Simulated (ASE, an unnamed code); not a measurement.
**What do other settings change for P-62m (COD entry) LaMgTl, displaced supercell (144 atoms)?**

The cell holds 144 atoms: 48 La, 48 Mg and 48 Tl. Cell: a = 15.626 Å, b = 15.626 Å, c = 19.114 Å, α = 90.0°, β = 90.0°, γ = 120.0°. It derives from LaMgTl (P-62m, COD entry), repeated 2×2×4. P-62m (COD entry) LaMgTl (cell 7.813, 7.813, 4.778, 90, 90, 120), 2 x 2 x 4 conventional cells; every coordinate displaced by a Gaussian of 0.05 Å.

Geometry: as in the input.

Reference run: Kohn-Sham DFT, PBE, PAW (set soft_2), plane waves (unnamed code), cutoff 420 eV, Γ point, fermi-dirac smearing of 0.1 eV.

| Item | Value |
| --- | --- |
| r.m.s. force component | 0.2681 eV/Å |
| SCF cycles | 8 |
| time | 39 s on 16 threads of Arm Neoverse V2, shared host |

**Question.** The same geometry is run again with each of these changes. How far do the results move, and how long does each run take?
- band solver Davidson
- double precision throughout
- exchange-correlation on the plain grid
- looser SCF threshold
- tighter SCF threshold
- more empty bands
- Anderson mixing
- support functions low
- support functions medium
- support functions high
- support functions, mixed precision
- support functions, no search for missed states
- memory capped at 7.1 GiB
- memory capped at 4.2 GiB

Each row is set against the plane-wave reference (Kohn-Sham DFT, PBE, PAW (set soft_2), plane waves; r.m.s. force component 0.268 eV/Å). Energies are set beside the reference only for runs with its functional, potentials and electron count. Times are for 16 threads of Arm Neoverse V2, shared host.

| run | Δ force, r.m.s. (meV/Å) | share of r.m.s. force (%) | Δ energy (meV/atom) | cycles | time | host memory (GiB) |
| --- | --- | --- | --- | --- | --- | --- |
| reference | - | - | - | 8 | 39 s | 8.7 |
| band solver Davidson | 0.005 | 0.002 | 0 | 12 | 2.5 min | 10 |
| double precision throughout | 0 | 1.0e-4 | 0 | 8 | 1.7 min | 7.1 |
| exchange-correlation on the plain grid | 0.107 | 0.0399 | 0 | 8 | 40 s | 8.5 |
| looser SCF threshold | 0.03 | 0.0111 | 0 | 6 | 36 s | 8.7 |
| tighter SCF threshold | 0.004 | 0.0013 | 0 | 11 | 54 s | 8.8 |
| more empty bands | 0.007 | 0.0025 | 0 | 9 | 51 s | 9.9 |
| Anderson mixing | 0.002 | 8.0e-4 | 0 | 11 | 49 s | 8.7 |
| support functions low | 0.59 | 0.22 | -0.945 | 9 | 1.8 min | 8.6 |
| support functions medium | 0.504 | 0.188 | -0.947 | 10 | 2 min | 8.7 |
| support functions high | 0.072 | 0.0268 | -0.916 | 13 | 9.5 min | 23 |
| support functions, mixed precision | 0.504 | 0.188 | -0.947 | 10 | 1.9 min | 7.4 |
| support functions, no search for missed states | 0.504 | 0.188 | -0.947 | 10 | 1.9 min | 8.7 |
| memory capped at 7.1 GiB | 0.003 | 0.001 | 0 | 8 | 60 s | 5.3 |
| memory capped at 4.2 GiB | 0.006 | 0.0024 | 0 | 10 | 78 s | 3.5 |

Double precision throughout had no effect here: forces stay within 0.002 meV/Å and the energy within 0.002 meV/atom. Among numerical settings that move the forces the force difference runs from 0.002 meV/Å (Anderson mixing) to 0.59 meV/Å (support functions low). At 144 atoms the fastest of the runs at a preset level, support functions low, takes 2.7 times the time of plane waves, in 9 SCF cycles against 8. Differences between support functions and plane waves include what basis error the plane-wave run still has. 

[Hosts, paths, dates, database ids (printed as entryN), source tags and the programs' standing remarks are cut or masked in the printed files.]
